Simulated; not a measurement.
Records of electronic-structure calculations.

## The energy per atom of Be (hcp)

It takes space group P6_3/mmc (No. 194, hexagonal). Conventional cell: a = 2.261 Å, b = 2.261 Å, c = 3.569 Å, α = 90.00°, β = 90.00°, γ = 120.00°. Nearest to Be lie 12 Be at 2.21 to 2.26 Å.

```xyz
2
Lattice="2.2607 0.0000 0.0000 -1.1303 1.9578 0.0000 0.0000 0.0000 3.5688" Properties=species:S:1:pos:R:3 pbc="T T T"
Be    0.0000    1.3052    0.8922
Be    1.1303    0.6526    2.6766
```

| Quantity | Value |
| --- | --- |
| method | plane-wave PAW DFT, r2SCAN; relaxation of a reference phase for chemical potentials; PAW set soft_1 |
| program | unnamed code |
| settings | cutoff 500 eV, 19×19×11 k-mesh, smearing width 0.05 eV, PAW set soft 1 |
| cost | 1 run, 3.7 s in all on 4 threads of Arm Neoverse V1, shared host (the runs of this entry) |
| volume per atom, start and end | 8.11 and 7.90 Å³ |
| cell vectors at the end, lengths | 2.261, 2.261, 3.569 Å |

The cell shrank by 2.6 % in volume. The energy per atom is on the program's own zero and has a meaning only in differences between runs alike.

[Logs are printed without paths, hosts, clocks, repeated set-up lines and the standing remarks that a program may print on its own settings, such as how far it seeks lower states.]

[Hosts, paths, dates, database ids (printed as entryN), source tags and the programs' standing remarks are cut or masked in the printed files.]
